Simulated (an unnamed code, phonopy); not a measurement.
# LiH (Fm-3m): thermal expansion from first principles, part 3 of 4

Wanted: α(T), C_P(T) and B(T) of LiH in the quasi-harmonic approximation.

Measurements to reproduce:
- heat capacity C_P per formula unit 28.1 J/mol/K and bulk modulus 33.7 GPa near room temperature (given in “High-Throughput Prediction of Finite-Temperature Properties using the Quasi-Harmonic Approximation”, 2016, arXiv:1603.06924)

unnamed code; DFT LDA, scalar-relativistic, plane waves, PAW.

So far. Step 5 (Tight relaxation): The residual pressure is -6.4e-4 GPa, small enough for phonons. Step 6 (Relaxing at another setting): The residual pressure is -0.0057 GPa, small enough for phonons.

The database entry behind the starting cell differs from later determinations by our own check (the deuteride, about 0.2 % short), so it need not match the best structure at ambient conditions.

## Step 7: The quasi-harmonic study, cutoff 550 eV, k-mesh 12×12×12

Thermal expansion follows from how the free energy of the vibrations (and of the electrons in a metal) changes with strain, so the program makes strained cells, their phonons and a fit in one run.

Contents of input.yaml:

```yaml
crystal:
  lattice:
    - [0.0, 1.9543036621, 1.9543036621]
    - [1.9543036621, 0.0, 1.9543036621]
    - [1.9543036621, 1.9543036621, 0.0]
  atoms:
    - { symbol: Li, position: [0.0, 0.0, 0.0] }
    - { symbol: H, position: [0.5, 0.5, 0.5] }
kpoints:
  mp_grid: { grid: [12, 12, 12] }
hamiltonian:
  xc: lda
scf:
  occupations: { method: fixed }
output:
  eigenvalues: true
basis:
  ecutwfc: 550.0
phonons:
  method: dfpt
  qmesh: [4, 4, 4]
  temperatures: { t_max: 500.0, t_step: 25 }
  thermal_expansion: {}
```

Run with:

```
dft run input.yaml --threads 4 --pin off --max-ram 16384MiB --backend cpu --events-out ev --progress --plain --runs-dir out
```

Log:

```text
[...]
Crystal: 2 atoms, lattice volume = 14.928 Å³
Basis set: ecut = 550 eV, 411 PW (Γ), exchange–correlation on 48×48×48 points (8 copies of the dense FFT grid, shifted against one another)
Bands: 6, of which v1, the nominal top of the filled ones, is band 2 counted from 1 (1 counted from 0)
Symmetry: 48 space group operations
[...]
k-points: 72 of 1728
[...]
SCF iter   1: F=—  HF=-218.226023 eV  |F-HF|=—  |Δ(HF+E_count)|=         —  Δρ=1.26e-2  dr2=1.48e-2  ethr=1.77e-3  ⟨swp⟩=3.5  Hψ=2931  notcnv=0  defer=123
[...]
SCF iter   6: F=-218.216052 eV  HF=-218.216052 eV  |F-HF|=5.68e-14  |Δ(HF+E_count)|=  7.03e-11  Δρ=1.18e-7  dr2=7.62e-13  ethr=1.00e-12  ⟨swp⟩=5.2  Hψ=1335  notcnv=0
SCF 1 converged in 6 iterations: F = -218.216052 eV  dr2 = 7.62e-13
[...]
relax step   1: F+E_penalty+E_count = -218.21605234 eV  Δ(F+E_penalty+E_count) = +0.000e0 eV  max|allowed force component| = 6.399e-31 eV/Å  Δτ_max = 0.0000 Å  (6 SCF iters, accepted)
SCF converged after 6 iterations
Free energy (F): -218.216052 eV
[...]
Internal energy: -218.216052 eV  (E = F + TS)
E sigma→0 (E₀):  -218.216052 eV
Fermi energy:    1.143997 eV
[...]
--- Stress (GPa, compression-positive) ---
       -0.005685       0.000000      -0.000000
       -0.000000      -0.005685       0.000000
       -0.000000       0.000000      -0.005685
  P = ⅓ Tr σ = -0.0057 GPa (-0.057 kbar)
--- Band table (eV; the first three rows and the last of 72) ---
[...]
── thermal expansion: 3 new cells, 3 in all ──
thermal expansion: relaxation of cell 2
thermal expansion: relaxation of cell 3
── thermal expansion: 2 new cells, 5 in all ──
thermal expansion: relaxation of cell 4
thermal expansion: lower-state search of cell 4
thermal expansion: phonons of cell 4
thermal expansion: relaxation of cell 5
thermal expansion: phonons of cell 5
── thermal expansion: 8 new cells, 13 in all ──
thermal expansion: relaxation of cell 6
thermal expansion: relaxation of cell 7
thermal expansion: relaxation of cell 8
thermal expansion: relaxation of cell 9
thermal expansion: relaxation of cell 10
thermal expansion: relaxation of cell 11
thermal expansion: relaxation of cell 12
thermal expansion: relaxation of cell 13
thermal expansion: phonons of cell 6
thermal expansion: phonons of cell 7
thermal expansion: phonons of cell 8
thermal expansion: phonons of cell 9
thermal expansion: phonons of cell 10
--- Relaxed structure (1 steps of the walk, 1 accepted, 0 SCFs on fresh bases) ---
  F+E_penalty+E_count = -218.21605234 eV   max|allowed force component| = 6.399e-31 eV/Å
  atoms:
    - { symbol: Li, position: [0.0, 0.0, 0.0] }
    - { symbol: H, position: [0.5, 0.5, 0.5] }
--- Thermal expansion: 13 cells in 3 rounds, 0 GPa ---
  no lower state was reached at cell 4
  without vibrations: a 2.76368, b 2.76368, c 2.76368 Å, V 14.9261 Å³, B 40.62 GPa
  at 0 K: a 2.82159, b 2.82159, c 2.82159 Å, V 15.8843 Å³, B 35.86 GPa
  zero-point expansion: a +2.096, b +2.096, c +2.096, V +6.419 %
      T/K        a/Å        b/Å        c/Å       V/Å³ | expansion of a, b, c, V (1e-6/K)   | that of V in the mean from 25 °C | C_P, C_V (J/mol K of the cell) | B_T, B_S (GPa)
     0.00    2.82159    2.82159    2.82159    15.8843 |    0.00    0.00    0.00    0.00 |   43.70 |     0.000     0.000 |    35.86    35.86
    50.00    2.82161    2.82161    2.82161    15.8846 |    0.72    0.72    0.72    2.17 |   52.42 |     0.644     0.644 |    35.86    35.86
   100.00    2.82209    2.82209    2.82209    15.8927 |    6.95    6.95    6.95   20.84 |   63.10 |     5.962     5.947 |    35.72    35.81
   150.00    2.82363    2.82363    2.82363    15.9188 |   14.76   14.76   14.76   44.28 |   73.48 |    12.642    12.542 |    35.36    35.64
   200.00    2.82622    2.82622    2.82622    15.9626 |   21.75   21.75   21.75   65.26 |   83.18 |    18.647    18.362 |    34.82    35.36
   250.00    2.82975    2.82975    2.82975    16.0224 |   28.05   28.05   28.05   84.15 |   92.30 |    24.063    23.480 |    34.14    34.99
   298.15    2.83395    2.83395    2.83395    16.0940 |   33.53   33.53   33.53  100.60 |       - |    28.718    27.742 |    33.39    34.56
   325.00    2.83661    2.83661    2.83661    16.1393 |   36.37   36.37   36.37  109.10 |  105.04 |    31.066    29.828 |    32.93    34.30
   375.00    2.84213    2.84213    2.84213    16.2337 |   41.27   41.27   41.27  123.82 |  112.98 |    34.983    33.184 |    32.02    33.75
   425.00    2.84833    2.84833    2.84833    16.3401 |   45.81   45.81   45.81  137.42 |  120.58 |    38.376    35.925 |    31.03    33.15
   475.00    2.85517    2.85517    2.85517    16.4581 |   50.11   50.11   50.11  150.33 |  127.95 |    41.342    38.152 |    29.99    32.49
   500.00    2.85882    2.85882    2.85882    16.5214 |   52.22   52.22   52.22  156.67 |  131.58 |    42.698    39.104 |    29.44    32.15
  the static fit leaves 0.000 meV an atom of the energies and, of the stresses, 0.000 GPa of each cell's largest along a strain (root mean squares over the cells), whose Pulay part it has at -0.005 GPa
  vibrations' free energy: its fit leaves 0.0000 meV an atom at the most
  the electrons' free energy at temperature is not in it: every band gap is over 0.52 eV
  free energies summed between the sampled wave vectors
  estimated error of the fitted expansion in any direction: up to 0.056e-6/K, at 500 K (an estimate, not a bound: it was exceeded on models of known expansion)
  by sums over the sampled wave vectors an expansion of the volume parts by up to 1.17e-6/K
  by a static energy of one degree less an expansion of the volume parts by up to 0.16e-6/K
  band gaps on the cells' k-points are 2.507 to 2.684 eV
```

It took 2.9 min on 4 threads of Arm Neoverse V2, shared host; peak memory 0.73 GiB; 11 min of CPU time.

Numbers from this step:

```yaml
pressure: -0.005685 GPa
volume_expansion_coefficient_at_298_k: 100.6 1e-6/K
c_p_at_298_k: 14.36 J/mol-atom/K
entropy_at_298_k: 9.781 J/mol-atom/K
isothermal_bulk_modulus_at_298_k: 33.39 GPa
grueneisen_parameter_at_298_k: 1.173
volume_at_298_k: 8.047 Å³/atom
principal_linear_expansion_coefficients_at_298_k: 33.53, 33.53, 33.53 1e-6/K
```

Strained cells of the study; zero-point energy where phonons were solved; the pressures are stresses at a fixed cutoff and can carry an offset from the finite basis. Expansion cells, by row:

| cell | \|a\| (Å) | \|b\| (Å) | \|c\| (Å) | V (Å³/atom) | E - E_lowest (meV/atom) | pressure, compression positive (GPa) | gap (eV) | zero-point energy (meV/atom) |
| --- | --- | --- | --- | --- | --- | --- | --- | --- |
| 1 | 2.764 | 2.764 | 2.764 | 7.464 | 0 | -0.011 | 2.539 | - |
| 2 | 2.786 | 2.786 | 2.786 | 7.645 | 0.541 | -0.943 | 2.564 | - |
| 3 | 2.742 | 2.742 | 2.742 | 7.288 | 0.54 | 0.999 | 2.513 | - |
| 4 | 2.764 | 2.764 | 2.764 | 7.464 | 0 | -0.01 | 2.539 | 117.6 |
| 5 | 2.778 | 2.778 | 2.778 | 7.577 | 0.214 | -0.603 | 2.555 | 115.9 |
| 6 | 2.789 | 2.789 | 2.789 | 7.668 | 0.686 | -1.056 | 2.567 | 114.5 |
| 7 | 2.814 | 2.814 | 2.814 | 7.878 | 2.698 | -2.01 | 2.594 | 111.5 |
| 8 | 2.839 | 2.839 | 2.839 | 8.093 | 5.988 | -2.877 | 2.619 | 108.4 |
| 9 | 2.865 | 2.865 | 2.865 | 8.314 | 10.51 | -3.663 | 2.643 | 105.4 |
| 10 | 2.891 | 2.891 | 2.891 | 8.541 | 16.21 | -4.374 | 2.665 | 102.4 |
| 11 | 2.736 | 2.736 | 2.736 | 7.244 | 0.851 | 1.267 | 2.507 | - |
| 12 | 2.75 | 2.75 | 2.75 | 7.353 | 0.21 | 0.613 | 2.523 | - |
| 13 | 2.914 | 2.914 | 2.914 | 8.748 | 22.22 | -4.946 | 2.684 | - |

Quasi-harmonic; a, b, c are the run's own cell vectors. Expansion, by row:

| T (K) | a (Å) | b (Å) | c (Å) | alpha (deg) | beta (deg) | gamma (deg) | cell volume (Å³/cell) | alpha_a (1e-6/K) | alpha_b (1e-6/K) | alpha_c (1e-6/K) | alpha_V (1e-6/K) | C_P (J/mol-atom/K) | C_V (J/mol-atom/K) | S (J/mol-atom/K) | B_T (GPa) | B_S (GPa) | Grueneisen | extrapolation | fit error (1e-6/K) |
| --- | --- | --- | --- | --- | --- | --- | --- | --- | --- | --- | --- | --- | --- | --- | --- | --- | --- | --- | --- |
| 0 | 2.822 | 2.822 | 2.822 | 60 | 60 | 60 | 15.88 | 0 | 0 | 0 | 0 | 0 | 0 | 0 | 35.86 | 35.86 | - | 0 | 0 |
| 25 | 2.822 | 2.822 | 2.822 | 60 | 60 | 60 | 15.88 | 0.04 | 0.04 | 0.04 | 0.13 | 0.021 | 0.021 | 0.006 | 35.86 | 35.86 | 1.036 | 0 | 0 |
| 50 | 2.822 | 2.822 | 2.822 | 60 | 60 | 60 | 15.88 | 0.72 | 0.72 | 0.72 | 2.17 | 0.322 | 0.322 | 0.081 | 35.86 | 35.86 | 1.157 | 0 | 0 |
| 75 | 2.822 | 2.822 | 2.822 | 60 | 60 | 60 | 15.89 | 3.2 | 3.2 | 3.2 | 9.61 | 1.382 | 1.381 | 0.386 | 35.82 | 35.85 | 1.191 | 0 | 0 |
| 100 | 2.822 | 2.822 | 2.822 | 60 | 60 | 60 | 15.89 | 6.95 | 6.95 | 6.95 | 20.84 | 2.981 | 2.973 | 0.995 | 35.72 | 35.81 | 1.198 | 0 | 0.01 |
| 125 | 2.823 | 2.823 | 2.823 | 60 | 60 | 60 | 15.9 | 10.94 | 10.94 | 10.94 | 32.82 | 4.686 | 4.663 | 1.844 | 35.56 | 35.74 | 1.198 | 0 | 0.01 |
| 150 | 2.824 | 2.824 | 2.824 | 60 | 60 | 60 | 15.92 | 14.76 | 14.76 | 14.76 | 44.28 | 6.321 | 6.271 | 2.845 | 35.36 | 35.64 | 1.197 | 0 | 0.01 |
| 175 | 2.825 | 2.825 | 2.825 | 60 | 60 | 60 | 15.94 | 18.36 | 18.36 | 18.36 | 55.07 | 7.862 | 7.773 | 3.936 | 35.11 | 35.51 | 1.194 | 0 | 0.01 |
| 200 | 2.826 | 2.826 | 2.826 | 60 | 60 | 60 | 15.96 | 21.75 | 21.75 | 21.75 | 65.26 | 9.324 | 9.181 | 5.082 | 34.82 | 35.36 | 1.19 | 0 | 0.02 |
| 225 | 2.828 | 2.828 | 2.828 | 60 | 60 | 60 | 15.99 | 24.98 | 24.98 | 24.98 | 74.94 | 10.71 | 10.5 | 6.261 | 34.5 | 35.19 | 1.185 | 0 | 0.02 |
| 250 | 2.83 | 2.83 | 2.83 | 60 | 60 | 60 | 16.02 | 28.05 | 28.05 | 28.05 | 84.15 | 12.03 | 11.74 | 7.459 | 34.14 | 34.99 | 1.181 | 0 | 0.02 |
| 275 | 2.832 | 2.832 | 2.832 | 60 | 60 | 60 | 16.06 | 30.96 | 30.96 | 30.96 | 92.89 | 13.28 | 12.89 | 8.664 | 33.76 | 34.78 | 1.177 | 0 | 0.03 |
| 298.1 | 2.834 | 2.834 | 2.834 | 60 | 60 | 60 | 16.09 | 33.53 | 33.53 | 33.53 | 100.6 | 14.36 | 13.87 | 9.781 | 33.39 | 34.56 | 1.174 | 0 | 0.03 |
| 300 | 2.834 | 2.834 | 2.834 | 60 | 60 | 60 | 16.1 | 33.73 | 33.73 | 33.73 | 101.2 | 14.44 | 13.95 | 9.87 | 33.36 | 34.55 | 1.173 | 0 | 0.03 |
| 325 | 2.837 | 2.837 | 2.837 | 60 | 60 | 60 | 16.14 | 36.37 | 36.37 | 36.37 | 109.1 | 15.53 | 14.91 | 11.07 | 32.93 | 34.3 | 1.171 | 0 | 0.03 |
| 350 | 2.839 | 2.839 | 2.839 | 60 | 60 | 60 | 16.18 | 38.87 | 38.87 | 38.87 | 116.6 | 16.55 | 15.79 | 12.26 | 32.48 | 34.03 | 1.169 | 0 | 0.03 |
| 375 | 2.842 | 2.842 | 2.842 | 60 | 60 | 60 | 16.23 | 41.27 | 41.27 | 41.27 | 123.8 | 17.49 | 16.59 | 13.43 | 32.02 | 33.75 | 1.168 | 0 | 0.04 |
| 400 | 2.845 | 2.845 | 2.845 | 60 | 60 | 60 | 16.29 | 43.58 | 43.58 | 43.58 | 130.7 | 18.37 | 17.31 | 14.59 | 31.53 | 33.46 | 1.168 | 0 | 0.04 |
| 425 | 2.848 | 2.848 | 2.848 | 60 | 60 | 60 | 16.34 | 45.81 | 45.81 | 45.81 | 137.4 | 19.19 | 17.96 | 15.73 | 31.03 | 33.15 | 1.168 | 0 | 0.04 |
| 450 | 2.852 | 2.852 | 2.852 | 60 | 60 | 60 | 16.4 | 47.98 | 47.98 | 47.98 | 143.9 | 19.95 | 18.55 | 16.85 | 30.52 | 32.83 | 1.169 | 0 | 0.05 |
| 475 | 2.855 | 2.855 | 2.855 | 60 | 60 | 60 | 16.46 | 50.11 | 50.11 | 50.11 | 150.3 | 20.67 | 19.08 | 17.95 | 29.99 | 32.49 | 1.171 | 0 | 0.05 |
| 500 | 2.859 | 2.859 | 2.859 | 60 | 60 | 60 | 16.52 | 52.22 | 52.22 | 52.22 | 156.7 | 21.35 | 19.55 | 19.02 | 29.44 | 32.15 | 1.174 | 0 | 0.06 |

The expansion coefficient by temperature; values in 1e-6/K:

| temperature (K) | volume | principal 1 |
| --- | --- | --- |
| 0 | 0 | 0 |
| 25 | 0.13 | 0.04 |
| 50 | 2.17 | 0.72 |
| 75 | 9.61 | 3.2 |
| 100 | 20.8 | 6.95 |
| 125 | 32.8 | 10.9 |
| 150 | 44.3 | 14.8 |
| 175 | 55.1 | 18.4 |
| 200 | 65.3 | 21.8 |
| 225 | 74.9 | 25.0 |
| 250 | 84.2 | 28.1 |
| 275 | 92.9 | 31.0 |
| 298 | 101 | 33.5 |
| 300 | 101 | 33.7 |
| 325 | 109 | 36.4 |
| 350 | 117 | 38.9 |
| 375 | 124 | 41.3 |
| 400 | 131 | 43.6 |
| 425 | 137 | 45.8 |
| 450 | 144 | 48.0 |
| 475 | 150 | 50.1 |
| 500 | 157 | 52.2 |

At 298 K the volume expansion is 101 × 10⁻⁶/K and B_T is 33.4 GPa.

## Step 8: Quasi-harmonic fit by phonopy

This step: DFT LDA, scalar-relativistic, plane waves, PAW (phonopy 4.10.0).

This step gave:

```
volume expansion coefficient at 300 K : 101.2 1e-6/K
isothermal bulk modulus at 300 K      : 33.34 GPa
C_P at 300 K                          : 14.44 J/mol-atom/K
Grüneisen parameter at 300 K          : 1.173
```

Energy (each curve on its own zero) against volume; values in meV/atom:

| volume (Å³/atom) | static | F at 0 K | F at 300 K | F at 500 K |
| --- | --- | --- | --- | --- |
| 7.464 | 0 | 6.8 | 8.11 | 10.4 |
| 7.577 | 0.21 | 5.29 | 6.31 | 8.09 |
| 7.668 | 0.69 | 4.39 | 5.16 | 6.5 |
| 7.878 | 2.7 | 3.33 | 3.54 | 3.85 |
| 8.093 | 5.99 | 3.58 | 3.17 | 2.41 |
| 8.314 | 10.5 | 5.09 | 4.01 | 2.11 |
| 8.541 | 16.2 | 7.82 | 6.01 | 2.91 |

Phonopy-qha, vinet fit of F(V) at each temperature. Qha vinet, by row:

| T (K) | fitted volume (Å³/atom) | alpha_V (1e-6/K) | B_T (GPa) | C_P (J/mol-atom/K) | Grueneisen |
| --- | --- | --- | --- | --- | --- |
| 75 | 7.943 | 10.24 | 35.82 | 1.376 | 1.27 |
| 100 | 7.946 | 20.95 | 35.72 | 2.948 | 1.204 |
| 125 | 7.952 | 32.73 | 35.56 | 4.654 | 1.195 |
| 150 | 7.959 | 44.18 | 35.36 | 6.298 | 1.194 |
| 175 | 7.969 | 54.98 | 35.1 | 7.847 | 1.192 |
| 200 | 7.981 | 65.2 | 34.81 | 9.312 | 1.188 |
| 225 | 7.995 | 74.9 | 34.49 | 10.7 | 1.184 |
| 250 | 8.011 | 84.13 | 34.13 | 12.02 | 1.18 |
| 275 | 8.029 | 92.9 | 33.75 | 13.27 | 1.176 |
| 300 | 8.049 | 101.2 | 33.34 | 14.44 | 1.173 |
| 325 | 8.07 | 109.2 | 32.91 | 15.53 | 1.171 |
| 350 | 8.092 | 116.7 | 32.46 | 16.55 | 1.169 |
| 375 | 8.117 | 123.9 | 32 | 17.49 | 1.168 |
| 400 | 8.143 | 130.8 | 31.52 | 18.37 | 1.168 |
| 425 | 8.17 | 137.5 | 31.02 | 19.19 | 1.169 |
| 450 | 8.199 | 144 | 30.51 | 19.95 | 1.17 |
| 475 | 8.229 | 150.4 | 29.98 | 20.67 | 1.172 |

The volume expansion coefficient by temperature; values in 1e-6/K:

| temperature (K) | phonopy-qha, Vinet | unnamed code's own study |
| --- | --- | --- |
| 75 | 10.2 | 9.61 |
| 100 | 20.9 | 20.8 |
| 125 | 32.7 | 32.8 |
| 150 | 44.2 | 44.3 |
| 175 | 55.0 | 55.1 |
| 200 | 65.2 | 65.3 |
| 225 | 74.9 | 74.9 |
| 250 | 84.1 | 84.2 |
| 275 | 92.9 | 92.9 |
| 300 | 101 | 101 |
| 325 | 109 | 109 |
| 350 | 117 | 117 |
| 375 | 124 | 124 |
| 400 | 131 | 131 |
| 425 | 138 | 137 |
| 450 | 144 | 144 |
| 475 | 150 | 150 |

The fit gives a volume expansion of 101 × 10⁻⁶/K at 300 K, against 101 at 298 K from the study itself, whose static fit uses more cells.

[end of part 3 of 4]

[Logs are printed without paths, hosts, clocks, repeated set-up lines and the standing remarks that a program may print on its own settings, such as how far it seeks lower states.]

[Hosts, paths, dates, database ids (printed as entryN), source tags and the programs' standing remarks are cut or masked in the printed files.]

[A step with changed settings may run another functional than the one named; its input shows which.]
